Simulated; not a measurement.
# Straining Bi2Te3 (Tellurobismuthite): density functionals against G0W0, part 3 of 4

Wanted: gap changes of Bi2Te3 (Tellurobismuthite) under several strains (per length; ions relaxed at each).

A semilocal functional, HSE06 and G0W0, plane waves, PAW. Known limits of the many-body steps: not at the basis limit; model gap, bands may invert with spin-orbit coupling; mesh may overstate the screening; no spin-orbit coupling.

So far. Step 12 (Hydrostatic +1.5 %: G0W0): The gap on the mesh goes from 0.33 eV to 0.55 eV, a correction of +0.22 eV. Between the two edge states, bare exchange in place of the xc potential would open the gap by 3.30 eV, and correlation takes back 3.08 eV. Step 13 (Hydrostatic +1.5 %: HSE06): The gap stands +0.37 eV against PBE.

### Step 14. Uniaxial along z +1.0 %: relaxing the ions

This step: DFT, PBE, plane waves, PAW; PAW set soft_1.

The cell differs from the one that the last finished run ended in (a 10.633 → 10.575 Å, b 10.633 → 10.575 Å, c 10.633 → 10.575 Å, α 24.2 → 23.9°, β 24.2 → 23.9°, γ 24.2 → 23.9°).

input.yaml reads:

```yaml
crystal:
  lattice:
    - [2.193, 1.2661291403, 10.2673233334]
    - [-2.193, 1.2661291403, 10.2673233334]
    - [0.0, -2.5322582807, 10.2673233334]
  atoms:
    - { symbol: Bi, position: [0.3999724715, 0.3999724715, 0.3999724715] }
    - { symbol: Bi, position: [0.6000275285, 0.6000275285, 0.6000275285] }
    - { symbol: Te, position: [0.0, 0.0, 0.0] }
    - { symbol: Te, position: [0.2097306504, 0.2097306504, 0.2097306504] }
    - { symbol: Te, position: [0.7902693496, 0.7902693496, 0.7902693496] }
kpoints:
  mp_grid: { grid: [6, 6, 6] }
hamiltonian:
  xc: pbe
  pseudopotentials: { kind: paw, paw: { folder: soft_1 } }
scf:
  occupations: { method: fermi_dirac, width: 0.02 }
relax:
  f_tol: 0.01
```

Command:

```console
$ dft run input.yaml --threads 2 --pin off --max-ram 73728MiB --backend cuda --events-out ev --progress --plain --runs-dir out --devices 1 --max-vram 13GiB
```

Numbers of over 12 decimals in the logs are rounded to 6 here.

Output:

```text
[...]
GPUs: using 1 of 1 available (devices: 1).
[...]
GPU FFT provider: cuFFT
GPU libraries: cuBLAS 13.8.2, cuFFT 12.4.0, cuSOLVER 12.3.4
Crystal: 5 atoms, lattice volume = 171.051 Å³
Basis set: ecut = 420 eV, 3359 PW (Γ), FFT grids on a1−a3, a2−a3, a3, exchange–correlation on 60×60×144 points (8 copies of the dense FFT grid, shifted against one another)
[...]
max |Σ_I F_I| component: 2.31e-18 eV/Å
--- Relaxed structure (3 steps of the walk, 3 accepted, 0 SCFs on fresh bases) ---
  F+E_penalty+E_count = -45739.78401182 eV   max|allowed force component| = 4.671e-3 eV/Å
  atoms:
    - { symbol: Bi, position: [0.399619, 0.399619, 0.399619] }
    - { symbol: Bi, position: [0.600381, 0.600381, 0.600381] }
    - { symbol: Te, position: [0, 0, 0] }
    - { symbol: Te, position: [0.210503, 0.210503, 0.210503] }
    - { symbol: Te, position: [0.789497, 0.789497, 0.789497] }
[key lines of the parts left out:]
SCF converged after 5 iterations
Free energy (F): -45739.784012 eV
Fermi energy:    9.312772 eV
```

The job ended after 5.9 s (1 × NVIDIA H100 80GB HBM3 (shared by 6 runs) with 2 threads of AMD EPYC 7R13 (Zen 3), shared host; peak memory 1 GiB; 4.3 s of CPU time).

Step by step:

| step | energy less that of the first step (eV) | largest force component (eV/Å) |
| --- | --- | --- |
| 1 | 0.0000 | 0.0873 |
| 2 | -0.0016 | 0.0329 |
| 3 | -0.0018 | 0.0047 |

Forces are held to the 12 operations that the run works with; a distortion that breaks them can't arise in this run.

The atoms that moved most (Å):

| atom | dx | dy | dz | length |
| --- | --- | --- | --- | --- |
| Te5 | 0.000 | 0.000 | -0.024 | 0.024 |
| Te4 | 0.000 | 0.000 | 0.024 | 0.024 |
| Bi1 | 0.000 | 0.000 | -0.011 | 0.011 |
| Bi2 | 0.000 | 0.000 | 0.011 | 0.011 |

The relaxed structure:

```cif
data_structure
_symmetry_space_group_name_H-M 'P 1'
_symmetry_Int_Tables_number 1
_cell_length_a 10.5750
_cell_length_b 10.5750
_cell_length_c 10.5750
_cell_angle_alpha 23.937
_cell_angle_beta 23.937
_cell_angle_gamma 23.937
_cell_volume 171.05
loop_
_atom_site_label
_atom_site_type_symbol
_atom_site_fract_x
_atom_site_fract_y
_atom_site_fract_z
_atom_site_occupancy
Bi1 Bi 0.39962 0.39962 0.39962 1
Bi2 Bi 0.60038 0.60038 0.60038 1
Te3 Te 0.00000 0.00000 0.00000 1
Te4 Te 0.21050 0.21050 0.21050 1
Te5 Te 0.78950 0.78950 0.78950 1
```

### Step 15. Uniaxial along z +1.0 %: PBE

input.yaml reads:

```yaml
crystal:
  lattice:
    - [2.193, 1.2661291403, 10.2673233334]
    - [-2.193, 1.2661291403, 10.2673233334]
    - [0.0, -2.5322582807, 10.2673233334]
  atoms:
    - { symbol: Bi, position: [0.3996192447, 0.3996192447, 0.3996192447] }
    - { symbol: Bi, position: [0.6003807553, 0.6003807553, 0.6003807553] }
    - { symbol: Te, position: [0.0, 0.0, 0.0] }
    - { symbol: Te, position: [0.2105025148, 0.2105025148, 0.2105025148] }
    - { symbol: Te, position: [0.7894974852, 0.7894974852, 0.7894974852] }
kpoints:
  mp_grid: { grid: [6, 6, 6] }
  band_path:
    path:
      - [0.0, 0.0, 0.0]
      - [0.5, 0.5, 0.5]
      - [0.82299161, 0.17700839, 0.5]
      - [0.5, -0.17700839, 0.17700839]
      - [0.5, 0.0, 0.0]
      - [0.3385042, -0.3385042, 0.0]
      - [0.6614958, 0.0, 0.3385042]
      - [0.5, 0.0, 0.5]
    npoints: 1
hamiltonian:
  xc: pbe
  pseudopotentials: { kind: paw, paw: { folder: soft_1 } }
scf:
  occupations: { method: fermi_dirac, width: 0.02 }
  n_extra_bands: 5
output:
  eigenvalues: true
  forces: true
  stress: true
```

Output:

```text
[...]
GPUs: using 1 of 1 available (devices: 1).
[...]
GPU FFT provider: cuFFT
GPU libraries: cuBLAS 13.8.2, cuFFT 12.4.0, cuSOLVER 12.3.4
Crystal: 5 atoms, lattice volume = 171.051 Å³
Basis set: ecut = 420 eV, 3359 PW (Γ), FFT grids on a1−a3, a2−a3, a3, exchange–correlation on 60×60×144 points (8 copies of the dense FFT grid, shifted against one another)
[...]
k-point 0: bands = [... 35 lower, 7.5111, 8.3136, 8.3136, 9.1449, 9.4806, 9.8731, 9.8731, 11.1209, ... 1 higher]
  k-point 1: bands = [... 35 lower, 7.7781, 8.1253, 8.1622, 8.5979, 10.3332, 10.5244, 10.6683, 11.2142, ... 1 higher]
  k-point 2: bands = [... 35 lower, 6.6572, 7.7666, 8.2380, 8.5227, 10.0308, 10.4757, 10.9690, 11.9051, ... 1 higher]
  k-point 31: bands = [... 35 lower, 7.7648, 8.0622, 8.0622, 8.7311, 9.9707, 10.3011, 10.3011, 10.8484, ... 1 higher]
[key lines of the parts left out:]
SCF converged after 9 iterations
Free energy (F): -45739.784012 eV
Fermi energy:    9.312773 eV
P = ⅓ Tr σ = 1.6595 GPa (16.595 kbar)
```

The job ended after 6.9 s (1 × NVIDIA H100 80GB HBM3 (shared by 6 runs) with 2 threads; peak memory 0.96 GiB; 5.1 s of CPU time).

This step gave:

| Quantity | Value |
| --- | --- |
| pressure | 1.660 GPa |
| gap | 0.3356 eV |
| valence top at | Γ |
| conduction bottom at | Γ |
| least direct gap | 0.3356 eV |

The gap is direct, at Γ.

### Step 16. Uniaxial along z +1.0 %: G0W0

This step: G0W0 on PBE, plane waves, PAW; PAW set soft_1.

input.yaml, the sections that differ from step 15:

```yaml
kpoints:
  mp_grid: { grid: [4, 4, 4] }
scf:
  occupations: { method: fixed }
gw:
  n_empty_bands: 637
  ecut_chi: 140
  qp_bands: [v2, c2]
  qp_kpoints: band_edges
  screening: { model: contour_deformation }
# crystal, hamiltonian: as in step 15
# output: removed
```

Output:

```text
GPUs: using 1 of 1 available (devices: 1).
[...]
GPU FFT provider: cuFFT
GPU libraries: cuBLAS 13.8.2, cuFFT 12.4.0, cuSOLVER 12.3.4
Crystal: 5 atoms, lattice volume = 171.051 Å³
Basis set: ecut = 420 eV, 3359 PW (Γ)
Bands: 47, of which v1, the nominal top of the filled ones, is band 39 counted from 1 (38 counted from 0)
Symmetry: 12 space group operations
[...]
k-points: 13 of 64
[...]
11    41     10.3555    -9.8012    -3.1375   -12.8061  0.7608    10.2231    10.2228  root
    12    38      8.0646   -15.2924     1.2393   -13.6337  0.7293     7.6325     7.6451  root
    12    39      8.7308   -14.6559     0.2443   -14.0709  0.7474     8.4019     8.3901  root ?
    12    40      9.9709   -10.1301    -3.1795   -13.1589  0.7482     9.8209     9.8202  root
    12    41     10.3000   -10.2218    -3.2255   -13.3124  0.7432    10.1658    10.1652  root
[key lines of the parts left out:]
SCF converged after 8 iterations
Free energy (F): -45739.786834 eV
Fermi energy:    9.142569 eV
```

Run time: 82 s. Hardware: 1 × NVIDIA H100 80GB HBM3 (shared by 6 runs) with 2 threads; peak memory 2.6 GiB.

This step gave:

```
bands summed                                 : 676
RPA ε∞ on this mesh (eigenvalues)            : 41.15, 41.15, 42.85
plane waves in the screening matrix          : 655
G0W0 gap on the mesh                         : 0.5540 eV
k of the valence top                         : 0, 0, 0
k of the conduction bottom                   : 0, 0, 0
starting gap on the mesh                     : 0.3404 eV
least direct G0W0 gap on the computed points : 0.5540 eV
```

The gap on the mesh goes from 0.34 eV to 0.55 eV, a correction of +0.21 eV. Between the two edge states, bare exchange in place of the xc potential would open the gap by 3.18 eV, and correlation takes back 2.96 eV.

### Step 17. Uniaxial along z +1.0 %: HSE06

This step: DFT, HSE06, plane waves, PAW; PAW set soft_1.

input.yaml, as its differences from that of step 16:

```diff
@@ -13,4 +13,15 @@
   mp_grid: { grid: [4, 4, 4] }
+  band_path:
+    path:
+      - [0.0, 0.0, 0.0]
+      - [0.5, 0.5, 0.5]
+      - [0.82299161, 0.17700839, 0.5]
+      - [0.5, -0.17700839, 0.17700839]
+      - [0.5, 0.0, 0.0]
+      - [0.3385042, -0.3385042, 0.0]
+      - [0.6614958, 0.0, 0.3385042]
+      - [0.5, 0.0, 0.5]
+    npoints: 1
 hamiltonian:
-  xc: pbe
+  xc: hse06
   pseudopotentials: { kind: paw, paw: { folder: soft_1 } }
@@ -18,7 +29,4 @@
   occupations: { method: fixed }
-gw:
-  n_empty_bands: 637
-  ecut_chi: 140
-  qp_bands: [v2, c2]
-  qp_kpoints: band_edges
-  screening: { model: contour_deformation }
+  n_extra_bands: 5
+output:
+  eigenvalues: true
```

Output:

```text
[...]
GPUs: using 1 of 1 available (devices: 1).
[...]
GPU FFT provider: cuFFT
GPU libraries: cuBLAS 13.8.2, cuFFT 12.4.0, cuSOLVER 12.3.4
Crystal: 5 atoms, lattice volume = 171.051 Å³
Basis set: ecut = 420 eV, 3359 PW (Γ), FFT grids on a1−a3, a2−a3, a3
Bands: 44, of which v1, the nominal top of the filled ones, is band 39 counted from 1 (38 counted from 0)
Symmetry: 12 space group operations
[...]
k-points: 13 of 64
[...]
Fermi energy:    8.892828 eV
[...]
--- Band table (eV; the first three rows and the last of 13) ---
  k-point 0: bands = [... 35 lower, 7.0121, 7.8895, 7.8895, 8.8928, 9.5890, 9.9088, 9.9088, 11.3152, ... 1 higher]
  k-point 1: bands = [... 35 lower, 6.7780, 7.7769, 7.8885, 8.2222, 10.2713, 10.7557, 10.7645, 11.9076, ... 1 higher]
  k-point 2: bands = [... 35 lower, 5.6993, 6.3055, 7.8060, 8.2909, 9.8581, 10.3673, 12.0671, 12.1765, ... 1 higher]
  k-point 12: bands = [... 35 lower, 7.3312, 7.6256, 7.6256, 8.4914, 10.0505, 10.3681, 10.3681, 10.9849, ... 1 higher]
[key lines of the parts left out:]
Free energy (F): -45760.163827 eV
```

It took 43 s on 1 × NVIDIA H100 80GB HBM3 (shared by 6 runs) with 2 threads; peak memory 1.8 GiB.

This step gave:

```yaml
gap: 0.6962 eV
valence_top_at: Γ
conduction_bottom_at: Γ
least_direct_gap: 0.6962 eV
```

The gap stands +0.36 eV against PBE.

### Step 18. Biaxial in xy -2.0 %: relaxing the ions

This step: DFT, PBE, plane waves, PAW; PAW set soft_1.

The cell differs from the one that the last finished run ended in (a 10.575 → 10.464 Å, b 10.575 → 10.464 Å, c 10.575 → 10.464 Å, α 23.9 → 23.7°, β 23.9 → 23.7°, γ 23.9 → 23.7°).

input.yaml reads:

```yaml
crystal:
  lattice:
    - [2.14914, 1.2408065575, 10.1656666667]
    - [-2.14914, 1.2408065575, 10.1656666667]
    - [0.0, -2.4816131151, 10.1656666667]
  atoms:
    - { symbol: Bi, position: [0.3999724715, 0.3999724715, 0.3999724715] }
    - { symbol: Bi, position: [0.6000275285, 0.6000275285, 0.6000275285] }
    - { symbol: Te, position: [0.0, 0.0, 0.0] }
    - { symbol: Te, position: [0.2097306504, 0.2097306504, 0.2097306504] }
    - { symbol: Te, position: [0.7902693496, 0.7902693496, 0.7902693496] }
kpoints:
  mp_grid: { grid: [6, 6, 6] }
hamiltonian:
  xc: pbe
  pseudopotentials: { kind: paw, paw: { folder: soft_1 } }
scf:
  occupations: { method: fermi_dirac, width: 0.02 }
relax:
  f_tol: 0.01
```

Output:

```text
[...]
GPUs: using 1 of 1 available (devices: 1).
[...]
GPU FFT provider: cuFFT
GPU libraries: cuBLAS 13.8.2, cuFFT 12.4.0, cuSOLVER 12.3.4
Crystal: 5 atoms, lattice volume = 162.651 Å³
Basis set: ecut = 420 eV, 3171 PW (Γ), FFT grids on a1−a3, a2−a3, a3, exchange–correlation on 60×60×144 points (8 copies of the dense FFT grid, shifted against one another)
[...]
max |Σ_I F_I| component: 2.31e-18 eV/Å
--- Relaxed structure (4 steps of the walk, 4 accepted, 0 SCFs on fresh bases) ---
  F+E_penalty+E_count = -45739.63731060 eV   max|allowed force component| = 3.113e-3 eV/Å
  atoms:
    - { symbol: Bi, position: [0.400374, 0.400374, 0.400374] }
    - { symbol: Bi, position: [0.599626, 0.599626, 0.599626] }
    - { symbol: Te, position: [0, 0, 0] }
    - { symbol: Te, position: [0.208315, 0.208315, 0.208315] }
    - { symbol: Te, position: [0.791685, 0.791685, 0.791685] }
[key lines of the parts left out:]
SCF converged after 6 iterations
Free energy (F): -45739.637311 eV
Fermi energy:    10.246450 eV
```

Run time: 7.9 s. Hardware: 1 × NVIDIA H100 80GB HBM3 (shared by 6 runs) with 2 threads; peak memory 1 GiB; 4.6 s of CPU time.

Step by step:

| step | energy less that of the first step (eV) | largest force component (eV/Å) |
| --- | --- | --- |
| 1 | 0.0000 | 0.2224 |
| 2 | -0.0054 | 0.1486 |
| 3 | -0.0081 | 0.0031 |
| 4 | -0.0081 | 0.0031 |

Forces are held to the 12 operations that the run works with; a distortion that breaks them can't arise in this run.

The atoms that moved most (Å):

| atom | dx | dy | dz | length |
| --- | --- | --- | --- | --- |
| Te4 | 0.000 | 0.000 | -0.043 | 0.043 |
| Te5 | 0.000 | 0.000 | 0.043 | 0.043 |
| Bi2 | 0.000 | 0.000 | -0.012 | 0.012 |
| Bi1 | 0.000 | 0.000 | 0.012 | 0.012 |

Final coordinates:

```xyz
5
Lattice="2.1491 1.2408 10.1657 -2.1491 1.2408 10.1657 0.0000 -2.4816 10.1657" Properties=species:S:1:pos:R:3 pbc="T T T"
Bi    0.0000    0.0000   12.2102
Bi    0.0000    0.0000   18.2868
Te    0.0000    0.0000    0.0000
Te    0.0000    0.0000    6.3530
Te    0.0000    0.0000   24.1440
```

### Step 19. Biaxial in xy -2.0 %: PBE

input.yaml reads:

```yaml
crystal:
  lattice:
    - [2.14914, 1.2408065575, 10.1656666667]
    - [-2.14914, 1.2408065575, 10.1656666667]
    - [0.0, -2.4816131151, 10.1656666667]
  atoms:
    - { symbol: Bi, position: [0.4003738956, 0.4003738956, 0.4003738956] }
    - { symbol: Bi, position: [0.5996261044, 0.5996261044, 0.5996261044] }
    - { symbol: Te, position: [0.0, 0.0, 0.0] }
    - { symbol: Te, position: [0.2083152131, 0.2083152131, 0.2083152131] }
    - { symbol: Te, position: [0.7916847869, 0.7916847869, 0.7916847869] }
kpoints:
  mp_grid: { grid: [6, 6, 6] }
  band_path:
    path:
      - [0.0, 0.0, 0.0]
      - [0.5, 0.5, 0.5]
      - [0.82299161, 0.17700839, 0.5]
      - [0.5, -0.17700839, 0.17700839]
      - [0.5, 0.0, 0.0]
      - [0.3385042, -0.3385042, 0.0]
      - [0.6614958, 0.0, 0.3385042]
      - [0.5, 0.0, 0.5]
    npoints: 1
hamiltonian:
  xc: pbe
  pseudopotentials: { kind: paw, paw: { folder: soft_1 } }
scf:
  occupations: { method: fermi_dirac, width: 0.02 }
  n_extra_bands: 5
output:
  eigenvalues: true
  forces: true
  stress: true
```

Output:

```text
[...]
GPUs: using 1 of 1 available (devices: 1).
[...]
GPU FFT provider: cuFFT
GPU libraries: cuBLAS 13.8.2, cuFFT 12.4.0, cuSOLVER 12.3.4
Crystal: 5 atoms, lattice volume = 162.651 Å³
Basis set: ecut = 420 eV, 3171 PW (Γ), FFT grids on a1−a3, a2−a3, a3, exchange–correlation on 60×60×144 points (8 copies of the dense FFT grid, shifted against one another)
[...]
k-point 0: bands = [... 35 lower, 8.2604, 9.1427, 9.1427, 10.0827, 10.4102, 10.6453, 10.6453, 12.0794, ... 1 higher]
  k-point 1: bands = [... 35 lower, 8.5093, 8.8733, 8.9508, 9.4168, 11.1007, 11.4956, 11.5402, 12.0171, ... 1 higher]
  k-point 2: bands = [... 35 lower, 7.3122, 8.4035, 9.0179, 9.3518, 10.8472, 11.1766, 11.7142, 12.7364, ... 1 higher]
  k-point 31: bands = [... 35 lower, 8.6030, 8.8125, 8.8125, 9.5534, 10.9942, 11.1683, 11.1683, 11.6313, ... 1 higher]
[key lines of the parts left out:]
SCF converged after 8 iterations
Free energy (F): -45739.637311 eV
Fermi energy:    10.246411 eV
P = ⅓ Tr σ = 3.8818 GPa (38.818 kbar)
```

It took 4.2 s on 1 × NVIDIA H100 80GB HBM3 (shared by 6 runs) with 2 threads; peak memory 0.96 GiB.

Numbers from this step:

```yaml
pressure: 3.882 GPa
gap: 0.3275 eV
valence_top_at: Γ
conduction_bottom_at: Γ
least_direct_gap: 0.3275 eV
```

The gap is direct, at Γ.

### Step 20. Biaxial in xy -2.0 %: G0W0

This step: G0W0 on PBE, plane waves, PAW; PAW set soft_1.

input.yaml, the sections that differ from step 19:

```yaml
kpoints:
  mp_grid: { grid: [4, 4, 4] }
scf:
  occupations: { method: fixed }
gw:
  n_empty_bands: 637
  ecut_chi: 140
  qp_bands: [v2, c2]
  qp_kpoints: band_edges
  screening: { model: contour_deformation }
# crystal, hamiltonian: as in step 19
# output: removed
```

Output:

```text
GPUs: using 1 of 1 available (devices: 1).
[...]
GPU FFT provider: cuFFT
GPU libraries: cuBLAS 13.8.2, cuFFT 12.4.0, cuSOLVER 12.3.4
Crystal: 5 atoms, lattice volume = 162.651 Å³
Basis set: ecut = 420 eV, 3171 PW (Γ)
Bands: 47, of which v1, the nominal top of the filled ones, is band 39 counted from 1 (38 counted from 0)
Symmetry: 12 space group operations
[...]
k-points: 13 of 64
[...]
5    38      8.0120   -14.4859     1.1909   -12.9094  0.7289     7.6137     7.6263  root
[...]
11    38      8.9305   -15.1291     0.8025   -13.9246  0.7426     8.5157     8.5286  root
    11    39      9.1465   -14.9698     0.4901   -14.0980  0.7497     8.7526     8.7648  root
    11    40     10.9498    -9.8713    -3.1531   -12.8772  0.7634    10.8028    10.8025  root
    11    41     11.0062    -9.9999    -3.0787   -12.9275  0.7638    10.8554    10.8550  root
[key lines of the parts left out:]
SCF converged after 8 iterations
Free energy (F): -45739.635949 eV
Fermi energy:    10.080297 eV
```

Wall time 67 s (1 × NVIDIA H100 80GB HBM3 (shared by 6 runs) with 2 threads); peak memory 2.5 GiB; 1.8 min of CPU time.

This step gave:

```
bands summed                                 : 676
RPA ε∞ on this mesh (eigenvalues)            : 58.81, 59.31, 59.31
plane waves in the screening matrix          : 583
G0W0 gap on the mesh                         : 0.5336 eV
k of the valence top                         : 0, 0, 0
k of the conduction bottom                   : 0, 0, 0
starting gap on the mesh                     : 0.3322 eV
least direct G0W0 gap on the computed points : 0.5336 eV
```

The gap on the mesh goes from 0.33 eV to 0.53 eV, a correction of +0.20 eV. The program marks an edge row as in doubt. Between the two edge states, bare exchange in place of the xc potential would open the gap by 3.02 eV, and correlation takes back 2.81 eV.

### Step 21. Biaxial in xy -2.0 %: HSE06

This step: DFT, HSE06, plane waves, PAW; PAW set soft_1.

input.yaml, as its differences from that of step 20:

```diff
@@ -13,4 +13,15 @@
   mp_grid: { grid: [4, 4, 4] }
+  band_path:
+    path:
+      - [0.0, 0.0, 0.0]
+      - [0.5, 0.5, 0.5]
+      - [0.82299161, 0.17700839, 0.5]
+      - [0.5, -0.17700839, 0.17700839]
+      - [0.5, 0.0, 0.0]
+      - [0.3385042, -0.3385042, 0.0]
+      - [0.6614958, 0.0, 0.3385042]
+      - [0.5, 0.0, 0.5]
+    npoints: 1
 hamiltonian:
-  xc: pbe
+  xc: hse06
   pseudopotentials: { kind: paw, paw: { folder: soft_1 } }
@@ -18,7 +29,4 @@
   occupations: { method: fixed }
-gw:
-  n_empty_bands: 637
-  ecut_chi: 140
-  qp_bands: [v2, c2]
-  qp_kpoints: band_edges
-  screening: { model: contour_deformation }
+  n_extra_bands: 5
+output:
+  eigenvalues: true
```

Output:

```text
[...]
GPUs: using 1 of 1 available (devices: 1).
[...]
GPU FFT provider: cuFFT
GPU libraries: cuBLAS 13.8.2, cuFFT 12.4.0, cuSOLVER 12.3.4
Crystal: 5 atoms, lattice volume = 162.651 Å³
Basis set: ecut = 420 eV, 3171 PW (Γ), FFT grids on a1−a3, a2−a3, a3
Bands: 44, of which v1, the nominal top of the filled ones, is band 39 counted from 1 (38 counted from 0)
Symmetry: 12 space group operations
[...]
k-points: 13 of 64
[...]
Fermi energy:    9.868580 eV
[...]
--- Band table (eV; the first three rows and the last of 13) ---
  k-point 0: bands = [... 35 lower, 7.7600, 8.7271, 8.7271, 9.8686, 10.5360, 10.6791, 10.6791, 12.2908, ... 1 higher]
  k-point 1: bands = [... 35 lower, 7.4679, 8.5508, 8.6823, 9.0203, 11.0562, 11.5311, 11.5793, 12.8009, ... 1 higher]
  k-point 2: bands = [... 35 lower, 6.3200, 6.7335, 8.6006, 9.1735, 10.6323, 11.0041, 12.8724, 12.9235, ... 1 higher]
  k-point 12: bands = [... 35 lower, 8.2278, 8.3783, 8.3783, 9.3432, 11.0953, 11.2428, 11.2428, 11.7640, ... 1 higher]
[key lines of the parts left out:]
Free energy (F): -45760.059033 eV
```

Wall time 34 s (1 × NVIDIA H100 80GB HBM3 (shared by 6 runs) with 2 threads); peak memory 1.8 GiB; 47 s of CPU time.

This step gave:

* gap: 0.6675 eV
* valence top at: Γ
* conduction bottom at: Γ
* least direct gap: 0.6675 eV

The gap stands +0.34 eV against PBE.

[end of part 3 of 4]

[Paths, hosts, dates, memory and timing lines, banners, echoed tables and standing remarks are left out of the program output.]

[Logs are printed without paths, hosts, clocks, repeated set-up lines and the standing remarks that a program may print on its own settings, such as how far it seeks lower states.]

[Runs of the session that timed out or met a known fault of the program may be left out.]

[Cells called generated may have been cut or substituted from an entry of the Crystallography Open Database or the Materials Project.]

[Hosts, paths, dates, database ids (printed as entryN), source tags and the programs' standing remarks are cut or masked in the printed files.]
